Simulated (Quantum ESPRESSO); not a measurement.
# IrO2: valence-band photoemission, part 3 of 22

Wanted: projected DOS of IrO2, weighted into photoemission and X-ray emission spectra, at several levels of theory.

From the literature, measured:
- Band energy, d-band center of the valence band photoemission spectrum relative to the Fermi level: -2.78 eV (valence band photoemission, background-corrected; rutile Ir oxide reference; Centroid computed from the measured valence band spectrum; occupied states only, includes O 2p contribution, depends on background and integration range). “Sub-10-nm-sized Au@AuxIr1−x metal-core/alloy-shell nanoparticles as highly durable catalysts for acidic water splitting”, 2024, pmc:10914371.
- Spin–orbit splitting, Ir 4f core level splitting (4f5/2 - 4f7/2), approximate: 3 eV (XPS, monochromatic Al K-alpha; sintered polycrystalline pellet, fractured in vacuum; core-level 4f splitting from peak positions, not a valence band splitting). “Anomalies in the electronic structure of a 5d transition metal oxide, IrO2”, 2021, arxiv:2109.12330.

Quantum ESPRESSO 7.5; DFT, PBE, plane waves, ultrasoft GBRV pseudopotentials, scalar-relativistic (the session's first sound run).

So far. Step 2 (The base run: self-consistent run): The run ends at a pressure of 5.84 GPa, with forces up to 0.087 eV/Å.

## 4. Projected DOS and spectra

projwfc.x splits the states by atom and shell, which the spectra need, since each shell has its own cross section.

Input file projwfc.in:

```
&projwfc
  prefix = 'pes'
  outdir = './tmp'
  filpdos = 'pes'
  ngauss = 0
  degauss = 0.00735
  DeltaE = 0.05
  Emin = -15.97
  Emax = 26.03
/
```

Started as:

```console
> OMP_NUM_THREADS=1 mpirun -n 4 projwfc.x -nk 4 -in projwfc.in > projwfc.out
```

The log of the run:

```text
[banner, memory and clock lines left out]
Program PROJWFC v.7.5 starts

          URL

     ./tmp/pes.save/

     IMPORTANT: XC functional enforced from input :
     Exchange-correlation= PBE
                           (   1   4   3   4   0   0   0)
     Any further DFT definition will be discarded
     Please, verify this is what you really want

     G-vector sticks info

     Check: negative core charge=   -0.000002

     negative rho (up, down):  3.108E-01 3.108E-01

     Gaussian broadening (read from input): ngauss,degauss=   0    0.007350

     Calling projwave ....

  Problem Sizes
  natomwfc =           40
  nbnd     =           44
  nkstot   =          294
  npwx     =         1868
  nkb      =           94

     Atomic states used for projection
     (read from pseudopotential files):

     state #   1: atom   1 (Ir ), wfc  1 (l=1 m= 1)
     state #   2: atom   1 (Ir ), wfc  1 (l=1 m= 2)
     state #   3: atom   1 (Ir ), wfc  1 (l=1 m= 3)
     state #   4: atom   1 (Ir ), wfc  2 (l=2 m= 1)
     state #   5: atom   1 (Ir ), wfc  2 (l=2 m= 2)
     state #   6: atom   1 (Ir ), wfc  2 (l=2 m= 3)
     state #   7: atom   1 (Ir ), wfc  2 (l=2 m= 4)
     state #   8: atom   1 (Ir ), wfc  2 (l=2 m= 5)
     state #   9: atom   1 (Ir ), wfc  3 (l=0 m= 1)
     state #  10: atom   1 (Ir ), wfc  4 (l=1 m= 1)
     state #  11: atom   1 (Ir ), wfc  4 (l=1 m= 2)
     state #  12: atom   1 (Ir ), wfc  4 (l=1 m= 3)
     state #  13: atom   2 (Ir1), wfc  1 (l=1 m= 1)
     state #  14: atom   2 (Ir1), wfc  1 (l=1 m= 2)
     state #  15: atom   2 (Ir1), wfc  1 (l=1 m= 3)
     state #  16: atom   2 (Ir1), wfc  2 (l=2 m= 1)
     state #  17: atom   2 (Ir1), wfc  2 (l=2 m= 2)
     state #  18: atom   2 (Ir1), wfc  2 (l=2 m= 3)
     state #  19: atom   2 (Ir1), wfc  2 (l=2 m= 4)
     state #  20: atom   2 (Ir1), wfc  2 (l=2 m= 5)
     state #  21: atom   2 (Ir1), wfc  3 (l=0 m= 1)
     state #  22: atom   2 (Ir1), wfc  4 (l=1 m= 1)
     state #  23: atom   2 (Ir1), wfc  4 (l=1 m= 2)
     state #  24: atom   2 (Ir1), wfc  4 (l=1 m= 3)
     state #  25: atom   3 (O  ), wfc  1 (l=0 m= 1)
     state #  26: atom   3 (O  ), wfc  2 (l=1 m= 1)
     state #  27: atom   3 (O  ), wfc  2 (l=1 m= 2)
     state #  28: atom   3 (O  ), wfc  2 (l=1 m= 3)
     state #  29: atom   4 (O  ), wfc  1 (l=0 m= 1)
     state #  30: atom   4 (O  ), wfc  2 (l=1 m= 1)
     state #  31: atom   4 (O  ), wfc  2 (l=1 m= 2)
     state #  32: atom   4 (O  ), wfc  2 (l=1 m= 3)
     state #  33: atom   5 (O  ), wfc  1 (l=0 m= 1)
     state #  34: atom   5 (O  ), wfc  2 (l=1 m= 1)
     state #  35: atom   5 (O  ), wfc  2 (l=1 m= 2)
     state #  36: atom   5 (O  ), wfc  2 (l=1 m= 3)
     state #  37: atom   6 (O  ), wfc  1 (l=0 m= 1)
     state #  38: atom   6 (O  ), wfc  2 (l=1 m= 1)
     state #  39: atom   6 (O  ), wfc  2 (l=1 m= 2)
     state #  40: atom   6 (O  ), wfc  2 (l=1 m= 3)

 k =   0.0000000000  0.0000000000  0.0000000000
==== e(   1) =   -36.32005 eV ====
     psi = 0.487*[#   2]+0.487*[#   3]+0.004*[#  14]+0.004*[#  15]+0.002*[#  27]
          +0.002*[#  28]+0.002*[#  35]+0.002*[#  36]+0.002*[#  23]+0.002*[#  24]
          +0.002*[#  25]+0.002*[#  33]
    |psi|^2 = 1.000
==== e(   2) =   -36.31998 eV ====
     psi = 0.487*[#  14]+0.487*[#  15]+0.004*[#   2]+0.004*[#   3]+0.002*[#  31]
          +0.002*[#  32]+0.002*[#  39]+0.002*[#  40]+0.002*[#  11]+0.002*[#  12]
          +0.002*[#  29]+0.002*[#  37]
    |psi|^2 = 1.000
==== e(   3) =   -36.19298 eV ====
     psi = 0.486*[#  13]+0.485*[#   1]+0.008*[#  10]+0.008*[#  22]+0.003*[#  26]
          +0.003*[#  30]+0.003*[#  34]+0.003*[#  38]
    |psi|^2 = 1.000
==== e(   4) =   -36.17657 eV ====
     psi = 0.488*[#   1]+0.487*[#  13]+0.010*[#  10]+0.010*[#  22]+0.001*[#  26]
          +0.001*[#  30]+0.001*[#  34]+0.001*[#  38]
    |psi|^2 = 1.000
==== e(   5) =   -36.06479 eV ====
     psi = 0.490*[#   2]+0.490*[#   3]+0.003*[#  14]+0.003*[#  15]+0.003*[#  23]
          +0.003*[#  24]+0.002*[#  29]+0.002*[#  37]
    |psi|^2 = 1.000
==== e(   6) =   -36.06468 eV ====
     psi = 0.490*[#  14]+0.490*[#  15]+0.003*[#   2]+0.003*[#   3]+0.003*[#  11]
          +0.003*[#  12]+0.002*[#  25]+0.002*[#  33]
    |psi|^2 = 1.000
==== e(   7) =    -7.13313 eV ====
     psi = 0.174*[#   9]+0.174*[#  21]+0.160*[#  25]+0.160*[#  29]+0.160*[#  33]
          +0.160*[#  37]+0.003*[#   4]+0.003*[#  16]
    |psi|^2 = 0.997
==== e(   8) =    -5.93081 eV ====
     psi = 0.190*[#  25]+0.190*[#  29]+0.190*[#  33]+0.190*[#  37]+0.055*[#   4]
          +0.055*[#  16]+0.053*[#   8]+0.053*[#  20]+0.010*[#   9]+0.010*[#  21]

    |psi|^2 = 1.000
==== e(   9) =    -4.84673 eV ====
     psi = 0.420*[#  29]+0.420*[#  37]+0.044*[#  11]+0.044*[#  12]+0.031*[#  23]
          +0.031*[#  24]+0.002*[#   2]+0.002*[#   3]+0.002*[#  14]+0.002*[#  15]

    |psi|^2 = 0.998
==== e(  10) =    -4.84672 eV ====
     psi = 0.420*[#  25]+0.420*[#  33]+0.044*[#  23]+0.044*[#  24]+0.031*[#  11]
          +0.031*[#  12]+0.002*[#  14]+0.002*[#  15]+0.002*[#   2]+0.002*[#   3]

    |psi|^2 = 0.998
==== e(  11) =     4.22682 eV ====
     psi = 0.085*[#   8]+0.085*[#  20]+0.080*[#  27]+0.080*[#  28]+0.080*[#  31]
          +0.080*[#  32]+0.080*[#  35]+0.080*[#  36]+0.080*[#  39]+0.080*[#  40]
          +0.050*[#   9]+0.050*[#  21]+0.040*[#   4]+0.040*[#  16]+0.001*[#  25]
          +0.001*[#  29]+0.001*[#  33]+0.001*[#  37]
    |psi|^2 = 0.998
==== e(  12) =     4.45213 eV ====
     psi = 0.192*[#   4]+0.192*[#  16]+0.062*[#  27]+0.062*[#  28]+0.062*[#  31]
          +0.062*[#  32]+0.062*[#  35]+0.062*[#  36]+0.062*[#  39]+0.062*[#  40]
          +0.056*[#   8]+0.056*[#  20]
    |psi|^2 = 0.998
==== e(  13) =     6.08246 eV ====
     psi = 0.258*[#  30]+0.258*[#  38]+0.217*[#   5]+0.217*[#   6]+0.024*[#  17]
          +0.024*[#  18]
    |psi|^2 = 0.999
==== e(  14) =     6.08250 eV ====
     psi = 0.258*[#  26]+0.258*[#  34]+0.217*[#  17]+0.217*[#  18]+0.024*[#   5]
          +0.024*[#   6]
    |psi|^2 = 0.999
==== e(  15) =     6.15049 eV ====
     psi = 0.227*[#   7]+0.227*[#  19]+0.068*[#  27]+0.068*[#  28]+0.068*[#  31]
          +0.068*[#  32]+0.068*[#  35]+0.068*[#  36]+0.068*[#  39]+0.068*[#  40]

    |psi|^2 = 0.996
==== e(  16) =     8.89661 eV ====
     psi = 0.231*[#  26]+0.231*[#  30]+0.231*[#  34]+0.231*[#  38]+0.034*[#  10]
          +0.034*[#  22]+0.003*[#   1]+0.003*[#  13]
    |psi|^2 = 0.997
[...]
+0.096*[#  28]+0.096*[#  35]+0.096*[#  36]+0.042*[#  23]+0.042*[#  24]
          +0.003*[#  29]+0.003*[#  37]+0.003*[#  14]+0.003*[#  15]+0.001*[#  11]
          +0.001*[#  12]
[...]
+0.096*[#  32]+0.096*[#  39]+0.096*[#  40]+0.042*[#  11]+0.042*[#  12]
[...]
+0.002*[#  11]+0.002*[#  12]
[...]
+0.002*[#  23]+0.002*[#  24]
[...]
+0.001*[#  13]
[...]
+0.019*[#   5]+0.019*[#   6]+0.001*[#  30]+0.001*[#  38]
[...]
+0.019*[#  17]+0.019*[#  18]+0.001*[#  26]+0.001*[#  34]
[...]
+0.003*[#   9]+0.003*[#  21]
[...]
+0.004*[#  33]+0.004*[#  37]+0.003*[#  10]+0.003*[#  22]
[...]
+0.023*[#  39]+0.023*[#  40]+0.001*[#  23]+0.001*[#  24]
[...]
+0.023*[#  35]+0.023*[#  36]+0.001*[#  11]+0.001*[#  12]
[...]
+0.005*[#  39]+0.005*[#  40]
[...]
+0.002*[#  24]
[...]
+0.002*[#  12]
[...]
+0.001*[#  39]+0.001*[#  40]
[...]
+0.001*[#  25]+0.001*[#  29]+0.001*[#  33]+0.001*[#  37]
[...]
psi = 0.014*[#   7]+0.014*[#  19]
[...]
+0.001*[#  37]+0.001*[#  38]+0.001*[#   4]+0.001*[#  16]
[...]
+0.006*[#  13]
[...]
+0.003*[#  15]
[...]
k =   0.0000000000  0.0000000000  0.2377160767
[...]
+0.001*[#  22]
[...]
+0.005*[#  22]
[...]
+0.002*[#  38]
[...]
+0.002*[#  39]+0.002*[#  40]+0.001*[#   1]+0.001*[#  13]
[...]
+0.006*[#  34]+0.006*[#  38]+0.005*[#  10]+0.005*[#  22]
[...]
+0.020*[#  26]+0.020*[#  30]+0.020*[#  34]+0.020*[#  38]
[...]
psi = 0.001*[#   9]+0.001*[#  21]
[...]
psi = 0.012*[#   7]+0.012*[#  19]
[...]
+0.003*[#  34]+0.003*[#  38]+0.001*[#   8]+0.001*[#  20]
[...]
k =   0.0000000000  0.0000000000  0.3565741151
[...]
psi = 0.494*[#   1]+0.492*[#  13]+0.002*[#   9]+0.002*[#  21]
[...]
+0.002*[#   1]+0.002*[#  13]+0.001*[#   9]+0.001*[#  21]
[...]
psi = 0.002*[#   9]+0.002*[#  21]
[...]
psi = 0.010*[#   7]+0.010*[#  19]
[...]
k =   0.0000000000  0.0000000000  0.4754321535
[...]
psi = 0.493*[#   1]+0.491*[#  13]+0.002*[#   9]+0.002*[#  21]
[...]
psi = 0.003*[#   9]+0.003*[#  21]
[...]
psi = 0.001*[#  10]+0.001*[#  22]
[...]
psi = 0.007*[#   7]+0.007*[#  19]
[...]
k =   0.0000000000  0.0000000000  0.5942901919
[...]
psi = 0.002*[#  10]+0.002*[#  22]
[...]
psi = 0.004*[#   7]+0.004*[#  19]
[...]
k =   0.0000000000  0.0000000000 -0.7131482302
[...]
psi = 0.010*[#  10]+0.001*[#  29]+0.001*[#  37]
[...]
psi = 0.010*[#  22]+0.001*[#  25]+0.001*[#  33]
[...]
k =   0.0000000000  0.1250000000  0.0000000000
[...]
psi = 0.001*[#  10]+0.001*[#  22]
[...]
k =   0.0000000000  0.1250000000  0.1188580384
[...]
psi = 0.473*[#   2]+0.473*[#   3]+0.018*[#  14]+0.018
[... cut ...]
  16]+0.186*[#   8]+0.096*[#  29]+0.096*[#  37]+0.082*[#  20]
[...]
psi = 0.002*[#  21]+0.001*[#  11]+0.001*[#  12]
[...]
psi = 0.005*[#  23]+0.005*[#  24]
[...]
+0.001*[#  33]
[...]
+0.003*[#  15]
[...]
+0.003*[#   1]
[...]
psi = 0.002*[#   5]+0.002*[#   6]
[...]
k =  -0.3750000000  0.3750000000 -0.1188580384
[...]
+0.001*[#  25]+0.001*[#  33]
[...]
+0.003*[#  14]+0.003*[#  15]
[...]
+0.002*[#  29]+0.002*[#  37]
[...]
+0.001*[#  10]+0.001*[#  30]+0.001*[#  38]
[...]
+0.002*[#  23]+0.002*[#  24]
[...]
+0.001*[#  18]
[...]
+0.002*[#  11]+0.002*[#  12]
[...]
+0.002*[#   6]
[...]
+0.002*[#  17]+0.002*[#  18]+0.002*[#  21]+0.001*[#  13]
[...]
+0.012*[#  12]+0.003*[#  29]+0.003*[#  37]
[...]
+0.003*[#   7]
[...]
+0.004*[#  34]+0.004*[#   9]+0.002*[#  10]
[...]
+0.002*[#  11]+0.002*[#  12]+0.002*[#  29]+0.002*[#  37]
[...]
+0.004*[#  17]+0.004*[#  18]+0.002*[#  23]+0.002*[#  24]
[...]
+0.002*[#  23]+0.002*[#  24]+0.002*[#  11]+0.002*[#  12]
[...]
+0.002*[#  22]+0.001*[#  11]+0.001*[#  12]
[...]
+0.001*[#  23]+0.001*[#  24]+0.001*[#  30]+0.001*[#  38]
[...]
+0.001*[#  11]+0.001*[#  12]
[...]
+0.002*[#  31]+0.002*[#  32]+0.002*[#  39]+0.002*[#  40]
[...]
+0.003*[#  18]+0.001*[#   4]
[...]
+0.004*[#  40]+0.003*[#   5]+0.003*[#   6]
[...]
+0.003*[#  26]+0.003*[#  34]+0.002*[#   8]
[...]
psi = 0.102*[#   9]+0.023*[#  23]+0.023*[#  24]+0.007*[#  11]+0.007*[#  12]
[...]
+0.001*[#   4]
[...]
psi = 0.003*[#  22]+0.002*[#  21]+0.001*[#  23]+0.001*[#  24]
[...]
psi = 0.364*[#   9]+0.057*[#  23]+0.057*[#  24]+0.029*[#  11]+0.029*[#  12]
[...]
+0.005*[#  20]+0.004*[#   4]+0.003*[#   8]
    |psi|^2 = 0.749
==== e(  39) =    26.50495 eV ====
     psi = 0.009*[#  23]+0.009*[#  24]+0.003*[#  11]+0.003*[#  12]
    |psi|^2 = 0.029
==== e(  40) =    26.65674 eV ====
     psi = 0.018*[#  11]+0.018*[#  12]+0.012*[#  23]+0.012*[#  24]+0.010*[#  22]
[...]
+0.001*[#  26]+0.001*[#  33]+0.001*[#  34]
    |psi|^2 = 0.091
==== e(  41) =    28.33073 eV ====
     psi = 0.205*[#  11]+0.205*[#  12]+0.153*[#  21]+0.073*[#  23]+0.073*[#  24]
          +0.030*[#  10]+0.030*[#   9]+0.009*[#  27]+0.009*[#  28]+0.009*[#  35]
          +0.009*[#  36]+0.004*[#  31]+0.004*[#  32]+0.004*[#  39]+0.004*[#  40]
          +0.002*[#   2]+0.002*[#   3]+0.002*[#  14]+0.002*[#  15]+0.001*[#  22]
          +0.001*[#   4]+0.001*[#  25]+0.001*[#  26]+0.001*[#  33]+0.001*[#  34]

    |psi|^2 = 0.842
==== e(  42) =    29.32703 eV ====
     psi = 0.242*[#  23]+0.242*[#  24]+0.153*[#  11]+0.153*[#  12]+0.006*[#  31]
          +0.006*[#  32]+0.006*[#  39]+0.006*[#  40]+0.003*[#  14]+0.003*[#  15]
          +0.003*[#   2]+0.003*[#   3]+0.003*[#  27]+0.003*[#  28]+0.003*[#  35]
          +0.003*[#  36]
    |psi|^2 = 0.841
==== e(  43) =    30.96065 eV ====
     psi = 0.605*[#  22]+0.050*[#  10]+0.023*[#  21]+0.011*[#  13]+0.011*[#  26]
          +0.011*[#  34]+0.008*[#   9]+0.003*[#  25]+0.003*[#  33]
    |psi|^2 = 0.728
==== e(  44) =    31.87522 eV ====
     psi = 0.615*[#  10]+0.041*[#  22]+0.015*[#  23]+0.015*[#  24]+0.012*[#   1]
          +0.011*[#  30]+0.011*[#  38]+0.011*[#  11]+0.011*[#  12]+0.007*[#   9]
          +0.002*[#  29]+0.002*[#  37]+0.002*[#  26]+0.002*[#  34]
    |psi|^2 = 0.764

 k =  -0.3750000000  0.3750000000 -0.2377160767
==== e(   1) =   -36.31862 eV ====
     psi = 0.487*[#  14]+0.487*[#  15]+0.004*[#  11]+0.004*[#  12]+0.004*[#   2]
          +0.004*[#   3]+0.002*[#  31]+0.002*[#  32]+0.002*[#  39]+0.002*[#  40]
          +0.001*[#  29]+0.001*[#  37]
    |psi|^2 = 1.000
==== e(   2) =   -36.31806 eV ====
     psi = 0.487*[#   2]+0.487*
```

Run time: 3.7 s. Hardware: 4 MPI ranks of Arm Neoverse V2, shared host; 16 s of CPU time.

This step gave:

```yaml
zero_of_energy: Fermi level
share_of_occupied_states_in_no_projected_shell: 0.0023 of the occupied states in the window
dos_at_the_fermi_level: 2.595 states/eV/cell
```

The DOS has structure finer than the step of the table below, so its rows give means over 2 eV, whole bins alone (the curve runs from -22.8 to 12.0 eV). Peaks (eV: height): total -19.3: 10.9, -7.9: 12.3, -1.7: 9.65, 10.1: 18.8; O 2p -8.4: 2.97, -7.9: 6.91, -5.6: 4.17, -5.3: 4.10; Ir 5d -7.9: 4.8, -1.7: 7.92, -0.2: 1.86, 3.6: 1.77; Ir 6p -19.9: 0.586, -19.3: 1.40, 9.4: 1.65, 11.0: 0.965; Ir 6s -8.4: 0.260, 10.7: 1.15, 11.0: 1.56, 11.4: 1.05.

DOS against E, zero at the Fermi level; means over each step; values in states/eV/cell:

```tsv
E (eV)	total	O 2p	Ir 5d	Ir 6p	Ir 6s	O 2s
-20	3.85	0.0107	0.329	0.483	0.141	2.88
-18	0.121	8.8e-5	0.00278	0.0197	9.2e-5	0.0985
-16	0	0	0	0	0	0
-14	0	0	0	0	0	0
-12	0	0	0	0	0	0
-10	0.482	0.282	0.164	0.00585	0.0255	0.00430
-8	4.04	2.37	1.38	0.126	0.117	0.0263
-6	3.92	2.67	0.958	0.146	0.0724	0.0662
-4	3.35	2.54	0.678	0.0819	0.0180	0.0237
-2	3.99	0.950	2.92	0.0368	0.0465	0.0193
0	2.20	0.896	1.23	0.0381	0.00595	0.0116
2	1.76	0.402	1.04	0.0353	0.0132	0.237
4	2.21	0.903	1.10	0.0437	0.0245	0.0962
6	0.308	0.0717	0.0469	0.0629	0.0602	0.0630
8	0.979	0.171	0.0262	0.447	0.137	0.165
10	4.14	0.258	0.0234	0.960	0.595	0.149
```

Sums over each group's atoms; a table of it gives point samples, which can step over narrow peaks. The DOS of the group by E, zero at the Fermi level; values in states/eV:

```tsv
E (eV)	O3: O 2p	Ir1: Ir 5d	Ir1: Ir 6p	Ir1: Ir 6s	O3: O 2s
-22	0	0	0	0	0
-20	0.0207	0.445	0.539	0.237	3.17
-18	0	0	0	0	0
-16	0	0	0	0	0
-14	0	0	0	0	0
-12	0	0	0	0	0
-10	0.00158	6.9e-4	2.1e-6	2.3e-4	1.3e-5
-8	5.12	3.52	0.283	0.133	0.0222
-6	1.94	0.750	0.0952	0.0608	0.0642
-4	2.59	0.663	0.0843	0.0220	0.0286
-2	0.885	3.36	0.0314	0.0618	0.0265
0	1.14	1.49	0.0486	0.00844	0.0123
2	0.566	1.49	0.0517	0.00838	0.340
4	1.19	1.38	0.0354	0.0119	0.0774
6	0.0151	0.00470	0.0251	0.0268	0.0274
8	0.165	0.0300	0.335	0.121	0.151
10	0.227	0.0198	0.939	0.585	0.146
```

This run's widths, added to any smearing of the DOS itself: Gaussian 0.35 eV, Lorentzian 0.05 eV plus 0.08 an eV of depth. The intensity by binding energy, zero at the Fermi level; values in % of the maximum within 13 eV:

```tsv
binding energy (eV)	21.2 eV	60 eV	400 eV	1486.7 eV	5414.7 eV
-1	1.24	1.37	1.35	0.934	0.907
0	22.2	23.6	21.7	17.5	17.3
1	48.7	50.4	47.8	42.8	42.5
2	72.8	73.2	72.8	71.8	71.7
3	23.1	27.2	21.5	9.37	8.72
4	39.9	47.2	37.3	15.6	14.5
5	53.8	62.8	50.9	24.0	22.7
6	42.5	49.7	41.6	19.6	18.6
7	36.2	41.7	35.6	18.8	18.1
8	57.0	64.1	54.5	33.3	32.5
9	23.8	27.0	23.4	13.5	13.2
10	6.99	8.05	7.42	4.13	3.99
11	2.35	2.84	3.14	1.53	1.43
12	-	1.67	2.37	0.995	0.883
13	-	1.24	2.31	0.838	0.702
14	-	1.08	2.66	0.853	0.671
15	-	1.11	3.52	1.02	0.762
16	-	1.37	5.33	1.45	1.03
17	-	2.16	9.66	2.52	1.73
18	-	4.70	23.0	5.84	3.93
19	-	13.3	66.7	16.9	11.3
20	-	14.8	73.2	18.8	12.9
21	-	6.42	32.1	8.21	5.72
22	-	2.56	12.5	3.21	2.24
```

Maxima picked by a test of local sharpness, so broad peaks and shoulders can be missing; peaks within 0.45 eV of a curve's cut are left out. Valence peaks, by row:

```tsv
photon energy (eV)	binding energy (eV)	height (% of the maximum within 13 eV)	main shell	its share (%)
21.2	7.904	57.92	O 2p	52.45
21.2	5.254	54.97	O 2p	65.44
21.2	1.704	100	Ir 5d	85.48
21.2	0.304	38.25	Ir 5d	66.98
60	19.55	16.72	O 2s	76.25
60	7.904	65.1	O 2p	59.58
60	5.254	64.26	O 2p	71.45
60	1.704	100	Ir 5d	81.26
60	0.304	40.54	Ir 5d	60.08
400	19.55	83.3	O 2s	94.51
400	7.904	55.29	Ir 5d	49.51
400	5.254	52.37	O 2p	58.59
400	1.704	100	Ir 5d	85.52
400	0.304	37.19	Ir 5d	68.93
1487	19.55	21.33	O 2s	76.95
1487	7.904	33.81	Ir 5d	93.36
1487	5.204	24.34	Ir 5d	89.36
1487	1.704	100	Ir 5d	98.61
1487	0.304	30.41	Ir 5d	97.18
5415	19.6	14.43	O 2s	61.83
5415	7.904	33.02	Ir 5d	95.97
5415	5.204	23.01	Ir 5d	94.91
5415	1.704	100	Ir 5d	99
5415	0.304	30.01	Ir 5d	98.89
```

The intensity has structure finer than the step of the table below, so its rows give means over 2 eV, whole bins alone (the curve runs from -22.8 to 1.47 eV). Peaks (eV: height): Ir L-beta5 -1.9: 100.0; O K -7.9: 81.4, -5.2: 100.0, -1.4: 41.5; O K, E along x -8.0: 66.1, -5.1: 94.5, -1.5: 46.7; O K, E along y -8.0: 66.1, -5.1: 94.5, -1.5: 46.7; O K, E along z -7.8: 113, -5.2: 111, -1.4: 31.5.

Shapes are the site's partial DOS without matrix elements, which overweights lines from ligand s bands. Intensity against emission energy less the core level's binding energy, zero at the Fermi level; means over each step; values in % of the unpolarised maximum:

```tsv
emission energy less the core level's binding energy (eV)	Ir L-beta5	O K	O K, E along x	O K, E along y	O K, E along z
-20	10.6	0.495	0.520	0.520	0.445
-18	11.4	0.501	0.500	0.500	0.503
-16	12.1	0.683	0.669	0.669	0.709
-14	15.7	1.15	1.14	1.14	1.18
-12	24.3	2.59	2.64	2.64	2.49
-10	41.5	15.6	18.0	18.0	10.8
-8	62.4	66.3	57.1	57.1	84.8
-6	75.0	81.3	74.6	74.6	94.5
-4	86.3	78.6	85.0	85.0	65.8
-2	97.9	36.0	42.4	42.4	23.2
0	75.2	18.3	23.7	23.7	6.23
```

Sums over each group's atoms; left-over states aren't shared out by site. Site centres, by row:

```tsv
group	element	shell	occupied states	centre of occupied part (eV)	centre up to the window's top (eV)
Ir1	Ir	6p	1.846	-13.31	2.149
Ir1	Ir	5d	14.27	-4.635	-2.591
Ir1	Ir	6s	0.8629	-11.14	4.279
O3	O	2s	6.283	-18.98	-14.33
O3	O	2p	18.61	-5.349	-3.406
```

(Part 3 of 22 ends here.)

[Logs are printed without paths, hosts, clocks, repeated set-up lines and the standing remarks that a program may print on its own settings, such as how far it seeks lower states.]

[Hosts, paths, dates, database ids (printed as entryN), source tags and the programs' standing remarks are cut or masked in the printed files.]

[Maps of the electrostatic potential energy from the unnamed code leave out the sawtooth potential of an applied field or a dipole correction, so their vacuum need not be flat; work functions include it.]

[Peak lists hold at most the 14 tallest peaks of each spectrum; further lines can be left out.]
